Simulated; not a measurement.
## SnO2: deformation potentials from strained cells

Wanted: volume and shear deformation potentials of SnO2, with elastic constants from the same runs. The cell was relaxed beforehand at this level; its volume lies 0.1 % over that of the starting entry.

Method: DFT PBEsol, scalar-relativistic, plane waves, PAW; PAW set soft_1.

This is a report of a sequence of runs, with most program output left out.

### 1. Set-up

Symmetry: Pbcn, No. 60, orthorhombic system. Conventional cell: a = 4.742 Å, b = 5.750 Å, c = 5.248 Å, α = 90.00°, β = 90.00°, γ = 90.00°. Nearest to Sn lie 6 O at 2.04 to 2.11 Å. Nearest to O lie 3 Sn at 2.04 to 2.11 Å. Farther neighbours and most contacts between anions are not listed.

### 2. Tight relaxation

The runs that follow take small differences, which need a base closer to rest than an ordinary relaxation gives.

input.yaml reads:

```yaml
crystal:
  lattice:
    - [4.7421412678, 0.0, 0.0]
    - [0.0, 5.7499845639, 0.0]
    - [0.0, 0.0, 5.2479602577]
  atoms:
    - { symbol: Sn, position: [0.5, 0.6663708852, 0.75] }
    - { symbol: Sn, position: [0.0, 0.8336291148, 0.25] }
    - { symbol: Sn, position: [0.5, 0.3336291148, 0.25] }
    - { symbol: Sn, position: [0.0, 0.1663708852, 0.75] }
    - { symbol: O, position: [0.7308760795, 0.6055669074, 0.0777490402] }
    - { symbol: O, position: [0.2308760795, 0.8944330926, 0.9222509598] }
    - { symbol: O, position: [0.7691239205, 0.8944330926, 0.5777490402] }
    - { symbol: O, position: [0.2691239205, 0.6055669074, 0.4222509598] }
    - { symbol: O, position: [0.7308760795, 0.3944330926, 0.5777490402] }
    - { symbol: O, position: [0.2308760795, 0.1055669074, 0.4222509598] }
    - { symbol: O, position: [0.7691239205, 0.1055669074, 0.0777490402] }
    - { symbol: O, position: [0.2691239205, 0.3944330926, 0.9222509598] }
kpoints:
  mp_grid: { grid: [6, 4, 4] }
hamiltonian:
  xc: pbesol
  pseudopotentials: { kind: paw, paw: { folder: soft_1 }, xc_functional: pbe }
scf:
  occupations: { method: fixed }
output:
  forces: true
  stress: true
  eigenvalues: true
basis:
  ecutwfc: 600.0
relax:
  adjacent_minimum: "off"
  f_tol: 0.001
  max_steps: 60
  cell: { stress_tol: 0.01 }
```

Launch:

```sh
dft run input.yaml --threads 4 --pin off --max-ram 16384MiB --backend cpu --events-out ev --progress --plain --runs-dir out
```

Elapsed: 36 s, on 4 threads of Arm Neoverse V1, shared host; peak memory 1 GiB.

Little changed from the start: no atom moved by 0.005 Å and no cell edge by 0.1 %.

A gap read on the k-mesh alone can miss the band edges.

This step gave:

```yaml
free_energy: -28286.3330 eV
pressure: -0.003230 GPa
energy_per_atom: -2357.1944 eV
volume_per_atom: 11.92 Å³/atom
vbm_k: 0, 0, 0
cbm_k: 0, 0, 0
gap_on_the_ground_state_mesh: 1.264 eV
direct_gap_on_the_ground_state_mesh: 1.264 eV
```

### 3. Effective masses

The curvature is taken from levels at small steps around each extremum, in 13 directions and at two step lengths.

input.yaml reads:

```yaml
crystal:
  lattice:
    - [4.7425310751, 0.0, 0.0]
    - [0.0, 5.7500139114, 0.0]
    - [0.0, 0.0, 5.2474475284]
  atoms:
    - { symbol: Sn, position: [0.5, 0.6664279373, 0.75] }
    - { symbol: Sn, position: [0.0, 0.8335720627, 0.25] }
    - { symbol: Sn, position: [0.5, 0.3335720627, 0.25] }
    - { symbol: Sn, position: [0.0, 0.1664279373, 0.75] }
    - { symbol: O, position: [0.7308642067, 0.6055684364, 0.0777189199] }
    - { symbol: O, position: [0.2308642067, 0.8944315636, 0.9222810801] }
    - { symbol: O, position: [0.7691357933, 0.8944315636, 0.5777189199] }
    - { symbol: O, position: [0.2691357933, 0.6055684364, 0.4222810801] }
    - { symbol: O, position: [0.7308642067, 0.3944315636, 0.5777189199] }
    - { symbol: O, position: [0.2308642067, 0.1055684364, 0.4222810801] }
    - { symbol: O, position: [0.7691357933, 0.1055684364, 0.0777189199] }
    - { symbol: O, position: [0.2691357933, 0.3944315636, 0.9222810801] }
kpoints:
  mp_grid: { grid: [6, 4, 4] }
hamiltonian:
  xc: pbesol
  pseudopotentials: { kind: paw, paw: { folder: soft_1 }, xc_functional: pbe }
scf:
  occupations: { method: gaussian, width: 0.01 }
  n_extra_bands: 18
output:
  eigenvalues: true
  eigenstates:
    kpoints:
      - [0.0, 0.0, 0.0]
      - [0.006038378, 0.0, 0.0]
      - [0.0, 0.007321145, 0.0]
      - [0.0, 0.0, 0.006681258]
      - [0.004269778, 0.005176831, 0.0]
      - [0.004269778, -0.005176831, 0.0]
      - [0.004269778, 0.0, 0.004724363]
      - [0.004269778, 0.0, -0.004724363]
      [... 151 more points cut here ...]
basis:
  ecutwfc: 600.0
checkpoint:
  read: start.run
  write: ck
  compress: false
  write_wavefunctions: false
  write_every: 100000
```

It took 38 s on 4 threads; peak memory 1.6 GiB.

Numbers from this step:

```
gap                             : 1.254 eV
least direct gap at the extrema : 1.264 eV
```

Principal masses from central differences at 0.008 and 0.03 1/Å; none where several bands meet, where no mass tensor could be fitted or where the gap at the point is too small for a parabola. Band extrema:

```
      band     point      k1  k2  k3  valleys in the zone  degeneracy  E - E_VBM (eV)  direct gap there (eV)  m1 (m_e)  m2 (m_e)  m3 (m_e)  DOS mass of one valley (m_e)  conductivity mass (m_e)  non-parabolicity (1/eV)
conduction         Γ       0   0   0                    1           1           1.254                  1.264     0.172     0.173     0.174                         0.173                    0.173                        -
   valence  Γ-X 0.78  0.3891   0   0                    2           1               0                  3.656      1.32      1.83      15.9                          3.37                      2.2                        -
   valence         Γ       0   0   0                    1           1         -0.0096                  1.264     0.936      1.25      6.69                          1.99                     1.49                        -
```

The refined gap is 1.254 eV, 10 meV under the value on the ground-state mesh, which misses an extremum.

### 4. Strained cell: uniform, +0.5 %

Uniform scaling of the cell gives the volume potentials and the stiffness against it.

The cell differs from the one that the last finished run ended in (a 4.743 → 4.766 Å, b 5.750 → 5.779 Å, c 5.247 → 5.274 Å).

input.yaml reads:

```yaml
crystal:
  lattice:
    - [4.7662437305, 0.0, 0.0]
    - [0.0, 5.778763981, 0.0]
    - [0.0, 0.0, 5.273684766]
  atoms:
    - { symbol: Sn, position: [0.5, 0.6664279373, 0.75] }
    - { symbol: Sn, position: [0.0, 0.8335720627, 0.25] }
    - { symbol: Sn, position: [0.5, 0.3335720627, 0.25] }
    - { symbol: Sn, position: [0.0, 0.1664279373, 0.75] }
    - { symbol: O, position: [0.7308642067, 0.6055684364, 0.0777189199] }
    - { symbol: O, position: [0.2308642067, 0.8944315636, 0.9222810801] }
    - { symbol: O, position: [0.7691357933, 0.8944315636, 0.5777189199] }
    - { symbol: O, position: [0.2691357933, 0.6055684364, 0.4222810801] }
    - { symbol: O, position: [0.7308642067, 0.3944315636, 0.5777189199] }
    - { symbol: O, position: [0.2308642067, 0.1055684364, 0.4222810801] }
    - { symbol: O, position: [0.7691357933, 0.1055684364, 0.0777189199] }
    - { symbol: O, position: [0.2691357933, 0.3944315636, 0.9222810801] }
kpoints:
  mp_grid: { grid: [4, 4, 4] }
hamiltonian:
  xc: pbesol
  pseudopotentials: { kind: paw, paw: { folder: soft_1 }, xc_functional: pbe }
scf:
  occupations: { method: gaussian, width: 0.01 }
  n_extra_bands: 11
output:
  forces: true
  stress: true
  eigenvalues: true
  eigenstates: { kpoints: [[0.0, 0.0, 0.0], [-0.389132724, 0.0, 0.0]] }
  write_potential: true
  volumetric_format: npy
basis:
  ecutwfc: 600.0
relax:
  adjacent_minimum: "off"
  f_tol: 0.002
  max_steps: 30
```

Run time: 35 s. Hardware: 4 threads; peak memory 0.94 GiB; 2.3 min of CPU time.

Step by step:

```
step  energy less that of the first step (eV)  largest force component (eV/Å)
   1                                   0.0000                          0.0424
   2                                  -0.0017                          0.0246
   3                                  -0.0018                          0.0075
   4                                  -0.0018                          0.0037
   5                                  -0.0018                          0.0001
```

The run keeps the 8 symmetry operations that it works with, so distortions that break them were not tested.

Final coordinates:

```xyz
12
Lattice="4.7662 0.0000 0.0000 0.0000 5.7788 0.0000 0.0000 0.0000 5.2737" Properties=species:S:1:pos:R:3 pbc="T T T"
Sn    2.3831    3.8455    3.9553
Sn    0.0000    4.8227    1.3184
Sn    2.3831    1.9333    1.3184
Sn    0.0000    0.9561    3.9553
O     3.4782    3.5071    0.4126
O     1.0950    5.1611    4.8611
O     3.6712    5.1611    3.0494
O     1.2881    3.5071    2.2243
O     3.4782    2.2717    3.0494
O     1.0950    0.6177    2.2243
O     3.6712    0.6177    0.4126
O     1.2881    2.2717    4.8611
```

From the run's Fermi level; bands 1 to 52 are filled. Levels at the listed points:

```
     k1  k2  k3  band 50 (eV)  band 51 (eV)  band 52 (eV)  band 53 (eV)  band 54 (eV)  band 55 (eV)
      0   0   0       -0.6891       -0.6616       -0.5573        0.5573         5.359         5.454
-0.3891   0   0       -0.7305       -0.6719       -0.5351         2.975         4.307         4.439
```

The pressure is -2.67 GPa.

First to last step the energy falls by 0.002 eV; the largest move, 0.010 Å, is that of O7 and 7 other atoms alike.

### 5. Strained cell: uniform, -0.5 %

The opposite sign, so that central differences cancel the even orders.

The cell differs from the one that the last finished run ended in (a 4.766 → 4.719 Å, b 5.779 → 5.721 Å, c 5.274 → 5.221 Å).

input.yaml: that of step 4 with these lines changed.

```diff
@@ -2,5 +2,5 @@
   lattice:
-    - [4.7662437305, 0.0, 0.0]
-    - [0.0, 5.778763981, 0.0]
-    - [0.0, 0.0, 5.273684766]
+    - [4.7188184197, 0.0, 0.0]
+    - [0.0, 5.7212638419, 0.0]
+    - [0.0, 0.0, 5.2212102908]
   atoms:
```

It took 37 s on 4 threads; peak memory 0.94 GiB; 2.4 min of CPU time.

Relaxation path:

```
step  energy less that of the first step (eV)  largest force component (eV/Å)
   1                                   0.0000                          0.0443
   2                                  -0.0018                          0.0239
   3                                  -0.0019                          0.0069
   4                                  -0.0019                          0.0075
   5                                  -0.0019                          0.0001
```

The run keeps the 8 symmetry operations that it works with, so distortions that break them were not tested.

The relaxed structure:

```xyz
12
Lattice="4.7188 0.0000 0.0000 0.0000 5.7213 0.0000 0.0000 0.0000 5.2212" Properties=species:S:1:pos:R:3 pbc="T T T"
Sn    2.3594    3.8184    3.9159
Sn    0.0000    4.7635    1.3053
Sn    2.3594    1.9028    1.3053
Sn    0.0000    0.9578    3.9159
O     3.4542    3.4567    0.4028
O     1.0947    5.1252    4.8184
O     3.6241    5.1252    3.0134
O     1.2647    3.4567    2.2078
O     3.4542    2.2645    3.0134
O     1.0947    0.5961    2.2078
O     3.6241    0.5961    0.4028
O     1.2647    2.2645    4.8184
```

From the run's Fermi level; bands 1 to 52 are filled. Levels at the listed points:

```
     k1  k2  k3  band 50 (eV)  band 51 (eV)  band 52 (eV)  band 53 (eV)  band 54 (eV)  band 55 (eV)
      0   0   0       -0.8903       -0.8201       -0.7075        0.7075         5.527         5.558
-0.3891   0   0        -0.891       -0.8443       -0.7115         3.092         4.435         4.539
```

The pressure is 2.83 GPa.

From the first step to the last the energy fell by 0.002 eV, and the largest move was 0.010 Å (O12 and 7 other atoms alike).

### 6. Strained cell: along x, +0.5 %

A stretch along x gives the potentials and stresses for that axis.

The cell differs from the one that the last finished run ended in (a 4.719 → 4.766 Å, b 5.721 → 5.750 Å, c 5.221 → 5.247 Å).

input.yaml: that of step 5 with these lines changed.

```diff
@@ -2,5 +2,5 @@
   lattice:
-    - [4.7188184197, 0.0, 0.0]
-    - [0.0, 5.7212638419, 0.0]
-    - [0.0, 0.0, 5.2212102908]
+    - [4.7662437305, 0.0, 0.0]
+    - [0.0, 5.7500139114, 0.0]
+    - [0.0, 0.0, 5.2474475284]
   atoms:
```

Elapsed: 37 s, on 4 threads; peak memory 0.95 GiB.

Hardly anything moved in the relaxation; the energy changed by under 0.2 meV an atom.

From the run's Fermi level; bands 1 to 52 are filled. Levels at the listed points:

```
     k1  k2  k3  band 50 (eV)  band 51 (eV)  band 52 (eV)  band 53 (eV)  band 54 (eV)  band 55 (eV)
      0   0   0       -0.7505       -0.7306       -0.6048        0.6048         5.399         5.481
-0.3891   0   0       -0.7877       -0.7292        -0.599         3.009         4.335         4.474
```

### 7. Strained cell: along x, -0.5 %

The same strain reversed: the difference of the two runs gives the linear term.

The cell differs from the one that the last finished run ended in (a 4.766 → 4.719 Å).

input.yaml: that of step 6 with these lines changed.

```diff
@@ -2,3 +2,3 @@
   lattice:
-    - [4.7662437305, 0.0, 0.0]
+    - [4.7188184197, 0.0, 0.0]
     - [0.0, 5.7500139114, 0.0]
```

The job ended after 41 s (4 threads; peak memory 0.95 GiB).

No atom moved by 0.005 Å in the relaxation.

From the run's Fermi level; bands 1 to 52 are filled. Levels at the listed points:

```
     k1  k2  k3  band 50 (eV)  band 51 (eV)  band 52 (eV)  band 53 (eV)  band 54 (eV)  band 55 (eV)
      0   0   0       -0.8271       -0.7505        -0.659         0.659         5.488         5.531
-0.3891   0   0       -0.8325        -0.785       -0.6452         3.058         4.405         4.506
```

### 8. Strained cell: along y, +0.5 %

A stretch along y gives the potentials and stresses for that axis.

The cell differs from the one that the last finished run ended in (a 4.719 → 4.743 Å, b 5.750 → 5.779 Å).

input.yaml: that of step 7 with these lines changed.

```diff
@@ -2,4 +2,4 @@
   lattice:
-    - [4.7188184197, 0.0, 0.0]
-    - [0.0, 5.7500139114, 0.0]
+    - [4.7425310751, 0.0, 0.0]
+    - [0.0, 5.778763981, 0.0]
     - [0.0, 0.0, 5.2474475284]
```

Run time: 31 s. Hardware: 4 threads; peak memory 0.94 GiB.

From the run's Fermi level; bands 1 to 52 are filled. Levels at the listed points:

```
     k1  k2  k3  band 50 (eV)  band 51 (eV)  band 52 (eV)  band 53 (eV)  band 54 (eV)  band 55 (eV)
      0   0   0        -0.771       -0.7046       -0.6094        0.6094          5.43         5.472
-0.3891   0   0       -0.7896        -0.731       -0.5974         3.016         4.355         4.474
```

### 9. Strained cell: along y, -0.5 %

The cell differs from the one that the last finished run ended in (b 5.779 → 5.721 Å).

input.yaml: that of step 8 with these lines changed.

```diff
@@ -3,3 +3,3 @@
     - [4.7425310751, 0.0, 0.0]
-    - [0.0, 5.778763981, 0.0]
+    - [0.0, 5.7212638419, 0.0]
     - [0.0, 0.0, 5.2474475284]
```

The job ended after 30 s (4 threads; peak memory 0.94 GiB; 1.9 min of CPU time).

From the run's Fermi level; bands 1 to 52 are filled. Levels at the listed points:

```
     k1  k2  k3  band 50 (eV)  band 51 (eV)  band 52 (eV)  band 53 (eV)  band 54 (eV)  band 55 (eV)
      0   0   0       -0.8061       -0.7773        -0.654         0.654         5.455         5.539
-0.3891   0   0       -0.8303       -0.7836       -0.6469          3.05         4.385         4.504
```

### 10. Strained cell: along z, +0.5 %

A stretch along z gives the potentials and stresses for that axis.

The cell differs from the one that the last finished run ended in (b 5.721 → 5.750 Å, c 5.247 → 5.274 Å).

input.yaml: that of step 9 with these lines changed.

```diff
@@ -3,4 +3,4 @@
     - [4.7425310751, 0.0, 0.0]
-    - [0.0, 5.7212638419, 0.0]
-    - [0.0, 0.0, 5.2474475284]
+    - [0.0, 5.7500139114, 0.0]
+    - [0.0, 0.0, 5.273684766]
   atoms:
```

Wall time 30 s (4 threads); peak memory 0.94 GiB.

From the run's Fermi level; bands 1 to 52 are filled. Levels at the listed points:

```
     k1  k2  k3  band 50 (eV)  band 51 (eV)  band 52 (eV)  band 53 (eV)  band 54 (eV)  band 55 (eV)
      0   0   0       -0.7442       -0.7081        -0.606         0.606         5.416         5.511
-0.3891   0   0        -0.773       -0.7254       -0.5823         3.016         4.356         4.471
```

(Continued in part 2 of 2.)

[Launcher and loader lines and one remark on files are left out of these logs.]

[Logs are printed without paths, hosts, clocks, repeated set-up lines and the standing remarks that a program may print on its own settings, such as how far it seeks lower states.]

[Hosts, paths, dates, database ids (printed as entryN), source tags and the programs' standing remarks are cut or masked in the printed files.]
